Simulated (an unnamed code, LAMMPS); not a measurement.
# A vacancy of O at several sites of glassy 44SiO2-56MgO (mol %) (83 atoms): runs compared

Aim: make a vacancy of O at several sites of glassy 44SiO2-56MgO (mol %) (83 atoms), relax each, and compare their energies.

Computed with the unnamed code: Kohn-Sham DFT, revPBE, PAW (set soft_1), plane waves.

## (1) The cell as built

The cell holds 83 atoms: 15 Si, 19 Mg and 49 O. Its edges and angles: a = 10.102 Å, b = 10.102 Å, c = 10.102 Å, α = 90.0°, β = 90.0°, γ = 90.0°. 83 atoms (15 Si, 19 Mg, 49 O) placed at random at 2.56 g/cm³, melted at 4000 K for 10 ps at fixed volume with the Morse and Coulomb pair potential with partial charges (Pedone, Malavasi, Menziani, Cormack and Segre, J. Phys. Chem. B 110, 11780 (2006)). Quenched from 4000 K to 300 K at 30 K/ps and fixed volume, held 10 ps at zero pressure.

Limits known from the start: The quench rate of 30 K/ps is orders of magnitude faster than experiment, which tends to freeze in extra defects. The network of bonds at the start is that of the classical potential that made the cell, and needn't be the one that DFT or experiment would give. Sampling is at Γ alone, for a cell whose shortest periodic width is 10 Å.

## (2) The reference run

The reference is a single point at the end of the relaxation.

Every defect cell starts from the geometry of this run and is relaxed in the fixed cell.

Its input, with most atom lines left out:

```yaml
crystal:
  lattice:
    - [10.10244, 0.0, 0.0]
    - [0.0, 10.10244, 0.0]
    - [0.0, 0.0, 10.10244]
  atoms:
    - { symbol: Si, position: [0.92651, 0.4374, 0.13615] }
    - { symbol: Si, position: [0.44717, 0.22581, 0.88512] }
    - { symbol: Si, position: [0.98861, 0.0261, 0.67606] }
    - { symbol: Si, position: [0.6594, 0.8077, 0.12911] }
    - { symbol: Si, position: [0.22272, 0.90781, 0.24904] }
    - { symbol: Si, position: [0.06246, 0.76904, 0.50332] }
    - { symbol: Si, position: [0.01289, 0.33446, 0.8698] }
    [... atom lines 8 to 83 left out ...]
kpoints:
  mp_grid: { grid: [1, 1, 1] }
hamiltonian:
  xc: revpbe
  pseudopotentials: { kind: paw, paw: { folder: soft_1 } }
scf:
  occupations: { method: fermi_dirac, width: 0.025 }
output:
  forces: true
  stress: true
  populations: true
  dos:
    method: { smearing: { sigma: 0.15 } }
    de: 0.1
    projected: { site_lists: { Mg: [Mg], O: [O], Si: [Si] } }
  eigenvalues: true
  write_density: true
  write_potential: true
  volumetric_format: npy
  elf: true
```

- free energy per atom: -893.1142 eV/atom
- r.m.s. force component: 0.00523 eV/Å
- pressure: 1.267 GPa

Filled and empty levels are parted by 3.69 eV (at Γ alone); a semilocal functional tends to put such gaps too low. In a disordered cell it changes from sample to sample, and tail or defect levels can set it.

## (3) The runs

Each row is one run, on 4 threads of Intel Xeon Platinum 8375C at 2.90GHz (Ice Lake), shared host. The free energy is the program's total, comparable only between runs with the same functional, potentials and atoms.

```tsv
run	atoms	outcome	ionic steps, all passes	free energy (eV)	time	host memory (GiB)
Single point at the start	83	converged	-	-74120.648	7.4 s	1.3
Relaxation	83	converged	9	-74128.477	40 s	1.3
Single point at the relaxed geometry	83	converged	-	-74128.477	12 s	1.4
Vacancy of O, site O68	82	converged	8	-73557.823	1.7 min	2.2
Vacancy of O, site O75	82	converged	8	-73556.403	1.7 min	2.2
Vacancy of O, site O40	82	converged	14	-73557.037	3.4 min	2.2
Vacancy of O, site O53	82	converged	11	-73556.368	2.5 min	2.1
Vacancy of O, site O39	82	converged	7	-73557.083	1.9 min	2.1
Vacancy of O, site O61	82	converged	8	-73557.130	1.7 min	2.1
```

In some runs the program notes that starting moments were not kept.

The surroundings of site O68, the cheapest one, after relaxation: 11 atoms, nearest first, with positions taken from that point. Atoms keep their numbers of the cell before the removal, where the removed atom was number 68.

```tsv
atom	x	y	z	distance (Å)	bonds
Si4	-0.03	0.94	-0.92	1.32	4
Si11	-1.02	-0.78	0.46	1.37	4
O69	-0.04	-1.85	1.23	2.22	3
O54	1.45	0.62	-1.70	2.31	3
O56	0.11	2.35	0.00	2.35	3
O52	-1.90	0.07	1.58	2.47	3
O40	-1.98	-1.57	-0.62	2.60	3
O48	-1.12	1.13	-2.11	2.65	3
Si12	2.91	0.38	-0.83	3.05	4
Mg33	-1.40	2.06	1.78	3.07	5
Mg16	-1.82	-0.70	-2.37	3.07	4
```

The column of bonds counts only the pairs O-Mg within 2.48 Å, O-Si within 2.12 Å, Si-Si within 2.51 Å; other neighbours, such as metal atoms beside each other in a compound, aren't counted, and periodic images can show an atom twice.

## (4) The sites compared

All these cells hold the same atoms, so their energies can be compared with no chemical potential.

```tsv
site	neighbours	mean distance (Å)	atoms within 6 Å	energy over the best site (eV)	before relaxation (eV)	gain on relaxing (eV)
O68	Si2	1.64	72	0.00	0.20	1.30
O61	Si2	1.65	73	0.69	0.33	0.73
O39	Mg2Si	1.97	71	0.74	0.00	0.36
O40	Mg2Si	1.86	77	0.79	0.42	0.73
O75	Mg3Si	2.02	73	1.42	0.56	0.24
O53	MgSi2	1.83	71	1.46	0.73	0.37
```

Neighbours are those of the relaxed host within 2.43 Å (O-Mg), 2.12 Å (O-Si); other pairs aren't counted.

## (5) What came out

The cheapest site is O68 (2 neighbours, Si2); the dearest, O53 (3 neighbours, MgSi2), costs 1.5 eV more. By coordination the energies over the best site are 0.00 to 0.69 eV with 2 neighbours, 0.74 to 1.46 eV with 3 neighbours and 1.42 eV with 4 neighbours. Relaxation changes the order: the best site before relaxing was O39.

Caveats: Defects are neutral and interact with their images. The reference ran with fermi-dirac smearing of 0.025 eV, but 6 of the 6 defect cells with fermi-dirac smearing of 0.025 eV, spin polarised. In a disordered cell the relaxation can also rearrange atoms far from the site. In the spin-polarised runs the search for a state of lower energy was switched off. Only 6 of the 49 O sites were tried; unless symmetry makes the others alike to these, a cheaper one may exist.

The DFT runs together took 14 min of wall time.

[Logs are printed without paths, hosts, clocks, repeated set-up lines and the standing remarks that a program may print on its own settings, such as how far it seeks lower states.]

[Hosts, paths, dates, database ids (printed as entryN), source tags and the programs' standing remarks are cut or masked in the printed files.]
